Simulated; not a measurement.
# Screening in SiC (Moissanite)

Wanted: ε∞ of SiC (Moissanite) from perturbation theory, a sum over states and the RPA step of G0W0, with cost.

Calculated with an electronic-structure code; linear response on PBE, plane waves, PAW.

**Experimental background.**

- ε∞ 5.84: z component (parallel to c); mid-infrared ellipsometry and optical Hall effect; 1.5 K; bulk crystal (semi-insulating substrate with epitaxial graphene on C-face) (“An integrated mid-infrared, far-infrared and terahertz optical Hall effect instrument”, 2014, arxiv:1401.5372).

- ε∞ 6: x,y component (perpendicular to c); mid-infrared ellipsometry and optical Hall effect; 1.5 K; bulk crystal (semi-insulating substrate with epitaxial graphene on C-face) (“An integrated mid-infrared, far-infrared and terahertz optical Hall effect instrument”, 2014, arxiv:1401.5372).

### Step 1. Starting point

It takes space group P6_3mc (No. 186, hexagonal). The conventional cell has a = 3.081 Å, b = 3.081 Å, c = 15.125 Å, α = 90.00°, β = 90.00°, γ = 120.00°. Nearest to Si lie 4 C at 1.88 to 1.90 Å. Si has 4 C at 1.89 Å nearest. Nearest to Si lie 4 C at 1.89 Å. Nearest to C lie 4 Si at 1.88 to 1.89 Å. Nearest to C lie 4 Si at 1.89 Å. C has 4 Si at 1.89 to 1.90 Å nearest. Farther neighbours are not listed.

The cell and positions come from the Crystallography Open Database and are kept as given unless a step says otherwise. The default PAW set here is soft_2. Its files were made with PBE.

### Step 2. Response to a homogeneous field

The response to a uniform field gives ε∞, a yardstick for the screening that GW builds on its mesh.

This step: dielectric response by perturbation theory, PBE, plane waves, PAW.

Contents of input.yaml:

```yaml
crystal:
  lattice:
    - [3.081, 0.0, 0.0]
    - [-1.5405, 2.6682242691, 0.0]
    - [0.0, 0.0, 15.1248]
  atoms:
    - { symbol: Si, position: [0.0, 0.0, 0.0] }
    - { symbol: Si, position: [0.0, 0.0, 0.5] }
    - { symbol: Si, position: [0.3333333333, 0.6666666667, 0.1664] }
    - { symbol: Si, position: [0.6666666667, 0.3333333333, 0.6664] }
    - { symbol: Si, position: [0.6666666667, 0.3333333333, 0.3329] }
    - { symbol: Si, position: [0.3333333333, 0.6666666667, 0.8329] }
    - { symbol: C, position: [0.3333333333, 0.6666666667, 0.0412] }
    - { symbol: C, position: [0.6666666667, 0.3333333333, 0.5412] }
    - { symbol: C, position: [0.6666666667, 0.3333333333, 0.208] }
    - { symbol: C, position: [0.3333333333, 0.6666666667, 0.708] }
    - { symbol: C, position: [0.0, 0.0, 0.3746] }
    - { symbol: C, position: [0.0, 0.0, 0.8746] }
kpoints:
  mp_grid: { grid: [9, 9, 2] }
hamiltonian:
  xc: pbe
scf:
  occupations: { method: fixed }
dielectric: {}
```

Run with:

```bash
> dft run input.yaml --threads 3 --pin off --max-ram 92160MiB --backend cuda --events-out ev --progress --plain --runs-dir out --devices 1 --max-vram 13GiB  # rebuilt from the run's record
```

Numbers of over 12 decimals in the logs are rounded to 6 here.

Log:

```text
GPUs: using 1 of 1 available (devices: 1).
Engine: dft, x86_64-unknown-linux-gnu
Pseudopotentials: kind: paw
Pseudopotential: Si, paw, valence charge 4, recommended cutoff 420 eV (normal), Si.paw
Pseudopotential: C, paw, valence charge 4, recommended cutoff 420 eV (normal), C.paw
Functional definition: PBE
  parameter kappa = 0.804
  parameter beta = 0.066725
  exchange = pbe_x(kappa = kappa, mu = beta*pi^2/3)
  correlation = pbe_c(beta = beta)
device memory: the entry about to start is reckoned to put 3.2 GiB on a device that reports 41.9 GiB free (of which the cap on the GPU budget leaves the run 13.0 GiB)
GPU FFT provider: cuFFT
GPU libraries: cuBLAS 13.8.2, cuFFT 12.4.0, cuSOLVER 12.3.4
Crystal: 12 atoms, lattice volume = 124.338 Å³
Basis set: ecut = 420 eV, 2415 PW (Γ), exchange–correlation on 48×48×216 points (8 copies of the dense FFT grid, shifted against one another)
Bands: 36, of which v1, the nominal top of the filled ones, is band 24 counted from 1 (23 counted from 0)
Symmetry: 12 space group operations
k-points: 50 of 162 (irreducible under 2 space group operations, time reversal used)
Non-local potential: Si, projectors of the file, l = 0: 2, l = 1: 2, l = 2: 2
Non-local potential: C, projectors of the file, l = 0: 2, l = 1: 2, l = 2: 1
PAW form: soft (Blöchl's): semilocal exchange-correlation on the pseudo side does not see the compensation charge
PAW one-centre angular grid: Si, 110 points (default); XC on 64 Gauss nodes
PAW one-centre angular grid: C, 110 points (default); XC on 64 Gauss nodes
Initial density: superposition of atomic densities (neutral atoms: chi_scale 0, normalization atom), corrected by the library's trained network
Initial wavefunctions: pseudopotential atomic-orbital guess
GPU buffer pool allocated for 62208 grid points (all kernels)
GPU transforms: local potential and band sums: pruned to the plane-wave sphere, on 24×24×108
Functional: x = pbe(κ = 0.804, μ = 0.219515), c = pbe(β = 0.066725)
SCF iter   1: F=—  HF=-5322.952118 eV  |F-HF|=—  |Δ(HF+E_count)|=         —  Δρ=2.58e-3  dr2=8.67e-3  ethr=1.77e-3  ⟨swp⟩=4.8  Hψ=7747  notcnv=0  defer=488
preconditioner: auto → none  [insulator: Δε(μ)=2.073 eV  Ē_g=11.951 eV  n_scr=10 (ndim 8)  ℏωp=23.1 eV  f_vac=0.000  ε∞_Penn≈4.7]
SCF iter   2: F=—  HF=-5322.951693 eV  |F-HF|=—  |Δ(HF+E_count)|=   4.25e-4  Δρ=9.64e-4  dr2=8.07e-4  ethr=1.81e-5  ⟨swp⟩=2.2  Hψ=3373  notcnv=0  defer=500
SCF iter   3: F=—  HF=-5322.951754 eV  |F-HF|=—  |Δ(HF+E_count)|=   6.18e-5  Δρ=4.33e-4  dr2=1.77e-4  ethr=1.68e-6  ⟨swp⟩=2.0  Hψ=2627  notcnv=0  defer=500
SCF iter   4: F=—  HF=-5322.951920 eV  |F-HF|=—  |Δ(HF+E_count)|=   1.66e-4  Δρ=2.43e-4  dr2=1.31e-4  ethr=3.68e-7  ⟨swp⟩=2.1  Hψ=2471  notcnv=0  defer=480
SCF iter   5: F=—  HF=-5322.951873 eV  |F-HF|=—  |Δ(HF+E_count)|=   4.73e-5  Δρ=4.70e-5  dr2=1.64e-6  ethr=2.72e-7  ⟨swp⟩=2.1  Hψ=2163  notcnv=0  defer=374
SCF iter   6: F=—  HF=-5322.951884 eV  |F-HF|=—  |Δ(HF+E_count)|=   1.04e-5  Δρ=9.42e-6  dr2=1.38e-7  ethr=3.42e-9  ⟨swp⟩=2.0  Hψ=2991  notcnv=0  defer=309
SCF iter   7: F=—  HF=-5322.951884 eV  |F-HF|=—  |Δ(HF+E_count)|=   3.64e-8  Δρ=4.35e-6  dr2=5.14e-8  ethr=2.87e-10  ⟨swp⟩=2.1  Hψ=2592  notcnv=0  defer=309
SCF iter   8: F=—  HF=-5322.951884 eV  |F-HF|=—  |Δ(HF+E_count)|=   6.26e-9  Δρ=1.70e-6  dr2=2.40e-9  ethr=1.07e-10  ⟨swp⟩=2.0  Hψ=2153  notcnv=0  defer=309
SCF iter   9: F=—  HF=-5322.951884 eV  |F-HF|=—  |Δ(HF+E_count)|=   2.41e-9  Δρ=5.90e-7  dr2=3.39e-10  ethr=5.01e-12  ⟨swp⟩=2.0  Hψ=2516  notcnv=0  defer=309
SCF iter  10: F=-5322.951884 eV  HF=-5322.951884 eV  |F-HF|=1.00e-11  |Δ(HF+E_count)|=  3.89e-10  Δρ=7.90e-8  dr2=4.47e-12  ethr=1.00e-12  ⟨swp⟩=11.0  Hψ=7869  notcnv=0
SCF 1 converged in 10 iterations: F = -5322.951884 eV  dr2 = 4.47e-12
  greatest PAW one-centre occupation: 0.645 electrons in one spin orbital (limit 2), on the C atom at site 7 (counted from 0), in its partial waves of l = 0
the response reads at least the filled bands of the reference SCF and the lowest empty band at each k-point, and that SCF's band table does not vouch for those bands. The notice of the band table in this run's record says why
device memory: the entry about to start is reckoned to put 0.6 GiB on a device that reports 41.7 GiB free (of which the cap on the GPU budget leaves the run 12.9 GiB)
NSCF: frozen V_eff on 1 k-points
device memory: the entry about to start is reckoned to put 0.6 GiB on a device that reports 41.7 GiB free (of which the cap on the GPU budget leaves the run 12.9 GiB)
NSCF: frozen V_eff on 1 k-points
device memory: the entry about to start is reckoned to put 0.6 GiB on a device that reports 41.7 GiB free (of which the cap on the GPU budget leaves the run 12.9 GiB)
NSCF: frozen V_eff on 1 k-points
device memory: the entry about to start is reckoned to put 0.6 GiB on a device that reports 41.7 GiB free (of which the cap on the GPU budget leaves the run 12.9 GiB)
NSCF: frozen V_eff on 1 k-points
device memory: the entry about to start is reckoned to put 0.1 GiB (of the 0.2 GiB reckoned in all, the device holds 0.1 GiB already) on a device that reports 41.7 GiB free (of which the cap on the GPU budget leaves the run 12.9 GiB)
device memory: the entry about to start is reckoned to put 1.9 GiB (of the 2.0 GiB reckoned in all, the device holds 0.1 GiB already) on a device that reports 41.7 GiB free (of which the cap on the GPU budget leaves the run 12.9 GiB)
DFPT response loops at Γ: preconditioner auto → Resta (q_TF=auto, 2.328 Å⁻¹)  ε∞=5.3 (no band partly filled); β = 1.00, the filter's whole step (`scf.mixing.beta` (0.50) is not read by the response loops at its default; to damp them type it under 1.00, their step now; it binds the ground state too); Broyden in place of MSR1
── the response to a field inside a basis, on 10×10×2 k-points: an SCF that follows is theirs, and a resumed run solves both again ──
device memory: the entry about to start is reckoned to put 0.3 GiB on a device that reports 41.6 GiB free (of which the cap on the GPU budget leaves the run 12.9 GiB)
GPU FFT provider: cuFFT
GPU libraries: cuBLAS 13.8.2, cuFFT 12.4.0, cuSOLVER 12.3.4
Bands: 25, of which v1, the nominal top of the filled ones, is band 24 counted from 1 (23 counted from 0)
k-points: 30 of 200 (irreducible under 4 space group operations, time reversal used)
Initial density: handed on by an earlier stage of this run
Initial wavefunctions: pseudopotential atomic-orbital guess (no wavefunctions were taken with the density)
GPU buffer pool allocated for 62208 grid points (all kernels)
GPU transforms: band sums: pruned to the plane-wave sphere, on 24×24×108
Eigensolver: Dense (30 Hₖ)
SCF iter   1: F=—  HF=-5322.791423 eV  |F-HF|=—  |Δ(HF+E_count)|=         —  Δρ=3.39e-4  dr2=5.14e-5  ethr=1.00e-1
preconditioner: auto → none  [insulator: Δε(μ)=2.127 eV  Ē_g=9.557 eV  n_scr=10 (ndim 8)  ℏωp=23.1 eV  f_vac=0.000  ε∞_Penn≈6.8]
SCF iter   2: F=—  HF=-5322.791435 eV  |F-HF|=—  |Δ(HF+E_count)|=   1.15e-5  Δρ=1.70e-4  dr2=1.16e-5  ethr=1.07e-7
SCF iter   3: F=—  HF=-5322.791443 eV  |F-HF|=—  |Δ(HF+E_count)|=   7.86e-6  Δρ=3.67e-5  dr2=2.05e-6  ethr=2.41e-8
SCF iter   4: F=—  HF=-5322.791442 eV  |F-HF|=—  |Δ(HF+E_count)|=   4.47e-7  Δρ=8.35e-6  dr2=2.03e-7  ethr=4.27e-9
SCF iter   5: F=—  HF=-5322.791442 eV  |F-HF|=—  |Δ(HF+E_count)|=   1.57e-9  Δρ=5.01e-6  dr2=1.28e-7  ethr=4.24e-10
SCF iter   6: F=-5322.791442 eV  HF=-5322.791442 eV  |F-HF|=1.06e-8  |Δ(HF+E_count)|=   2.38e-8  Δρ=1.80e-6  dr2=1.28e-8  ethr=2.66e-10
SCF 1 converged in 6 iterations: F = -5322.791442 eV  dr2 = 1.28e-8
device memory: the entry about to start is reckoned to put 0.1 GiB (of the 0.1 GiB reckoned in all, the device holds 0.1 GiB already) on a device that reports 40.7 GiB free (of which the cap on the GPU budget leaves the run 12.9 GiB)
device memory: the entry about to start is reckoned to put 2.4 GiB on a device that reports 40.6 GiB free (of which the cap on the GPU budget leaves the run 12.8 GiB)
DFPT response loops at Γ: mixed as the last ones told, above
SCF converged after 10 iterations
Free energy (F): -5322.951884 eV
Harris-Foulkes:  -5322.951884 eV  (|F-HF|=1.00e-11)
Internal energy: -5322.951884 eV  (E = F + TS)
E sigma→0 (E₀):  -5322.951884 eV
Fermi energy:    9.509104 eV
--- Per-component energies (eV) ---
  E_band       = 171.406342
  E_kinetic    = 813.854908
  E_local      = -628.585796  (includes V_loc(G=0)·N_el)
  E_nonlocal   = 310.930710
  E_hartree    = 193.250528
  E_xc         = -632.905692
  E_vxc        = -656.076486  (∫ρ·V_xc dr)
  E_paw        = -3672.479726  (= ΣΔE_a)
  E_vpaw       = -55.218129  (= ΣTr[D̂ρ^β])
  E_aug_tail   = 0.000069  (compensation charges beyond the density's cutoff)
  E_ewald      = -1707.016885
  E_smearing   = -0.000000  (= −TS)
  E_closure    = -0.000000  (closes the sum)
  Σ components = -5322.951884   (vs F -5322.951884, Δ=0.00e0)
--- Band table (eV; the first three rows and the last of 50) ---
  k-point 0: bands = [... 20 lower, 9.2221, 9.4739, 9.5091, 9.5091, 14.6731, 14.8442, 15.2448, 15.7541, ... 8 higher]
  k-point 1: bands = [... 20 lower, 9.4144, 9.4144, 9.4144, 9.4144, 14.7401, 14.7401, 15.4780, 15.4780, ... 8 higher]
  k-point 2: bands = [... 20 lower, 8.9341, 9.0298, 9.3388, 9.4143, 14.8816, 15.1624, 15.2771, 15.8371, ... 8 higher]
  k-point 49: bands = [... 20 lower, 7.1422, 7.1422, 8.1303, 8.1303, 13.5680, 13.5680, 14.1746, 14.1746, ... 8 higher]
--- Dielectric response (ions clamped): 3 representative field directions + reference, inside a basis on a mesh of 200 k-points (Σ response iterations 12) ---
  ε∞ (high-frequency dielectric tensor):
        6.995150    -0.000000     0.000000
       -0.000000     6.995150    -0.000000
        0.000000    -0.000000     7.247092
  Born effective charges Z* (e; rows j = field, columns β = displacement):
    site 0:
         2.68683    0.00000    0.00000
        -0.00000    2.68683   -0.00000
         0.00000   -0.00000    2.62455
    site 1:
         2.68683    0.00000    0.00000
        -0.00000    2.68683   -0.00000
         0.00000    0.00000    2.62455
    site 2:
         2.71577    0.00000    0.00000
        -0.00000    2.71577   -0.00000
         0.00000    0.00000    2.78394
    site 3:
         2.71577    0.00000    0.00000
         0.00000    2.71577   -0.00000
         0.00000   -0.00000    2.78394
    site 4:
         2.68968   -0.00000    0.00000
        -0.00000    2.68968   -0.00000
         0.00000   -0.00000    2.87515
    site 5:
         2.68968   -0.00000    0.00000
        -0.00000    2.68968   -0.00000
         0.00000   -0.00000    2.87515
    site 6:
        -2.68256   -0.00000   -0.00000
         0.00000   -2.68256   -0.00000
        -0.00000    0.00000   -2.81399
    site 7:
        -2.68256   -0.00000   -0.00000
        -0.00000   -2.68256    0.00000
        -0.00000    0.00000   -2.81399
    site 8:
        -2.69786    0.00000   -0.00000
         0.00000   -2.69786    0.00000
        -0.00000    0.00000   -2.76444
    site 9:
        -2.69786   -0.00000   -0.00000
         0.00000   -2.69786    0.00000
        -0.00000    0.00000   -2.76444
    site 10:
        -2.71184   -0.00000   -0.00000
         0.00000   -2.71184    0.00000
        -0.00000   -0.00000   -2.70521
    site 11:
        -2.71184    0.00000   -0.00000
         0.00000   -2.71184   -0.00000
        -0.00000    0.00000   -2.70521
  Z* charge neutrality: 1.930e-2 e pre-enforcement
  solved inside a basis spanned on kpoints, on 10×10×2 k-points, its susceptibility summed on 14×14×2: ε∞ is read to err by 4.7e-2, Z* by 2.2e-2 e (field_mesh: kpoints solves on kpoints); Z* is corrected for what the basis lacks
```

The job ended after 31 s (1 × NVIDIA H100 80GB HBM3 (shared by 6 runs) with 3 threads of AMD EPYC 7R13 (Zen 3), shared host; peak memory 1.8 GiB).

In the SCF lines HF is the Harris–Foulkes energy and dr2 the Hartree energy of the density residual, in eV; the loop may stop once dr2 is under the threshold and the program's other checks hold. Hψ counts applications of the Hamiltonian.

This step gave:

```yaml
stated_error_of_eps_infinity: 0.047
```

One over ε∞ averages 0.14, under the quarter of exact exchange in PBE0, which by this rule of thumb may open the gap too far.

High-frequency dielectric tensor:

```
7.00 0.00 0.00
0.00 7.00 0.00
0.00 0.00 7.25
```

Born effective charge (e), principal values of the symmetric part by kind of site:

| atom | atoms with these values | low | middle | high | mean |
| --- | --- | --- | --- | --- | --- |
| Si1 | 2 | 2.62 | 2.69 | 2.69 | 2.67 |
| Si3 | 2 | 2.72 | 2.72 | 2.78 | 2.74 |
| Si5 | 2 | 2.69 | 2.69 | 2.88 | 2.75 |
| C7 | 2 | -2.81 | -2.68 | -2.68 | -2.73 |
| C9 | 2 | -2.76 | -2.70 | -2.70 | -2.72 |
| C11 | 2 | -2.71 | -2.71 | -2.71 | -2.71 |

In full for Si5:

```
2.69 0.00 0.00
0.00 2.69 0.00
0.00 0.00 2.88
```

### Step 3. Independent-particle spectrum

The independent-particle spectrum shows where the oscillator strength lies, before excitons and local fields.

This step: independent-particle optics on PBE, plane waves, PAW.

Edit input.yaml of step 2 so:

```diff
@@ -19,3 +19,3 @@
 kpoints:
-  mp_grid: { grid: [9, 9, 2] }
+  mp_grid: { grid: [12, 12, 2] }
 hamiltonian:
@@ -24,2 +24,4 @@
   occupations: { method: fixed }
-dielectric: {}
+  n_extra_bands: 85
+output:
+  optics: { e_range: [0, 25], de: 0.1, sigma: 0.2 }
```

Log:

```text
[...]
GPUs: using 1 of 1 available (devices: 1).
[...]
GPU FFT provider: cuFFT
GPU libraries: cuBLAS 13.8.2, cuFFT 12.4.0, cuSOLVER 12.3.4
Crystal: 12 atoms, lattice volume = 124.338 Å³
Basis set: ecut = 420 eV, 2415 PW (Γ)
Bands: 109, of which v1, the nominal top of the filled ones, is band 24 counted from 1 (23 counted from 0)
Symmetry: 12 space group operations
[...]
k-points: 38 of 288
[...]
GPU buffer pool allocated for 62208 grid points (all kernels)
[...]
SCF iter   1: F=—  HF=-5322.954106 eV  |F-HF|=—  |Δ(HF+E_count)|=         —  Δρ=2.60e-3  dr2=8.77e-3  ethr=1.77e-3  ⟨swp⟩=4.2  Hψ=15049  notcnv=0  defer=3138
[...]
SCF iter  10: F=-5322.953267 eV  HF=-5322.953267 eV  |F-HF|=2.00e-11  |Δ(HF+E_count)|=  3.17e-10  Δρ=1.14e-7  dr2=9.48e-12  ethr=1.00e-12  ⟨swp⟩=10.5  Hψ=31208  notcnv=0
SCF 1 converged in 10 iterations: F = -5322.953267 eV  dr2 = 9.48e-12
[...]
Optics k sum: 0 of 38 k-points
Optics k sum: 2 of 38 k-points
[...]
Optics k sum: 38 of 38 k-points
[...]
SCF converged after 10 iterations
Free energy (F): -5322.953267 eV
[...]
Internal energy: -5322.953267 eV  (E = F + TS)
E sigma→0 (E₀):  -5322.953267 eV
Fermi energy:    9.508891 eV
[...]
--- Band table (eV; the first three rows and the last of 38) ---
  k-point 0: bands = [... 20 lower, 9.2219, 9.4738, 9.5089, 9.5089, 14.6730, 14.8442, 15.2447, 15.7540, ... 81 higher]
  k-point 1: bands = [... 20 lower, 9.4142, 9.4142, 9.4142, 9.4142, 14.7400, 14.7400, 15.4779, 15.4779, ... 81 higher]
  k-point 2: bands = [... 20 lower, 9.0633, 9.1134, 9.3968, 9.4601, 14.9797, 15.1747, 15.4120, 15.8754, ... 81 higher]
  k-point 37: bands = [... 20 lower, 6.8856, 6.8856, 7.2487, 7.2487, 13.1844, 13.1844, 13.8231, 13.8231, ... 81 higher]
```

Elapsed: 48 s, on 1 × NVIDIA H100 80GB HBM3 (shared by 6 runs) with 3 threads; peak memory 2.1 GiB; 99 s of CPU time.

Numbers from this step:

| Property | Result |
| --- | --- |
| ε∞ without local fields (xx, yy, zz) | 7.233, 7.233, 7.478 |
| electrons in the f-sum (xx, yy, zz) | 41.52, 41.52, 41.49 |
| bands in the explicit sum (the static value is completed to all bands) | 109 |

The sum gives ε∞ = 7.23 and 7.48 without local fields.

Independent particles, no local fields, Gaussian width 0.2 eV. ε₂ against photon energy; read off at these points:

| photon energy (eV) | xx=yy | zz |
| --- | --- | --- |
| 2.0 | 0 | 0 |
| 3.0 | 0.00498 | 0.00112 |
| 4.0 | 0.404 | 2.19 |
| 5.0 | 2.47 | 3.83 |
| 6.0 | 13.3 | 13.4 |
| 7.0 | 19.3 | 15.2 |
| 8.0 | 13.3 | 16.1 |
| 8.2 | 14.2 | 16.7 |
| 9.0 | 9.82 | 8.84 |
| 10.0 | 5.85 | 5.70 |
| 11.0 | 3.62 | 3.36 |
| 12.0 | 2.70 | 2.73 |
| 13.0 | 1.95 | 2.07 |
| 14.0 | 1.48 | 1.31 |
| 15.0 | 1.06 | 1.08 |
| 16.0 | 0.803 | 0.763 |
| 17.0 | 0.568 | 0.555 |
| 18.0 | 0.423 | 0.443 |
| 19.0 | 0.337 | 0.349 |
| 20.0 | 0.235 | 0.263 |
| 21.0 | 0.194 | 0.208 |
| 22.0 | 0.204 | 0.211 |
| 23.0 | 0.231 | 0.220 |
| 24.0 | 0.224 | 0.200 |
| 25.0 | 0.178 | 0.165 |

Independent particles, no local fields, Gaussian width 0.2 eV. The loss function by photon energy; read off at these points:

| photon energy (eV) | xx=yy | zz |
| --- | --- | --- |
| 3.0 | 6.7e-5 | 1.3e-5 |
| 4.0 | 0.00370 | 0.0165 |
| 5.0 | 0.0108 | 0.0193 |
| 6.0 | 0.0323 | 0.0412 |
| 7.0 | 0.0515 | 0.0573 |
| 8.0 | 0.0749 | 0.0622 |
| 9.0 | 0.0826 | 0.0758 |
| 10.0 | 0.0994 | 0.0999 |
| 11.0 | 0.128 | 0.134 |
| 12.0 | 0.159 | 0.182 |
| 13.0 | 0.198 | 0.186 |
| 14.0 | 0.231 | 0.224 |
| 15.0 | 0.288 | 0.288 |
| 16.0 | 0.334 | 0.331 |
| 17.0 | 0.423 | 0.445 |
| 18.0 | 0.575 | 0.623 |
| 19.0 | 0.826 | 0.904 |
| 20.0 | 1.43 | 1.49 |
| 21.0 | 3.15 | 2.99 |
| 21.7 | 5.25 | 4.62 |
| 22.0 | 4.86 | 4.73 |
| 23.0 | 3.84 | 4.11 |
| 24.0 | 2.88 | 3.25 |
| 25.0 | 2.60 | 2.53 |

Independent particles, no local fields, Gaussian width 0.2 eV. The ε₁ by photon energy:

| photon energy (eV) | xx=yy | zz |
| --- | --- | --- |
| 0 | 7.21 | 7.46 |
| 1 | 7.34 | 7.60 |
| 2 | 7.75 | 8.09 |
| 3 | 8.65 | 9.27 |
| 4 | 10.4 | 11.3 |
| 5 | 14.9 | 13.5 |
| 6 | 15.3 | 12.1 |
| 7 | 1.79 | 5.80 |
| 8 | 0.947 | 0.459 |
| 9 | -4.74 | -6.20 |
| 10 | -4.96 | -4.96 |
| 11 | -3.90 | -3.71 |
| 12 | -3.11 | -2.75 |
| 13 | -2.46 | -2.62 |
| 14 | -2.05 | -2.03 |
| 15 | -1.60 | -1.61 |
| 16 | -1.33 | -1.31 |
| 17 | -1.01 | -0.969 |
| 18 | -0.746 | -0.717 |
| 19 | -0.543 | -0.514 |
| 20 | -0.330 | -0.328 |
| 21 | -0.155 | -0.162 |
| 22 | 0.0209 | -0.00490 |
| 23 | 0.0834 | 0.0725 |
| 24 | 0.166 | 0.147 |
| 25 | 0.192 | 0.195 |

(Part 1 of 2 ends here.)

[Paths, hosts, dates, memory and timing lines, banners, echoed tables and standing remarks are left out of the program output.]

[Logs are printed without paths, hosts, clocks, repeated set-up lines and the standing remarks that a program may print on its own settings, such as how far it seeks lower states.]

[Runs of the session that timed out or met a known fault of the program may be left out.]

[Cells called generated may have been cut or substituted from an entry of the Crystallography Open Database or the Materials Project.]

[Hosts, paths, dates, database ids (printed as entryN), source tags and the programs' standing remarks are cut or masked in the printed files.]
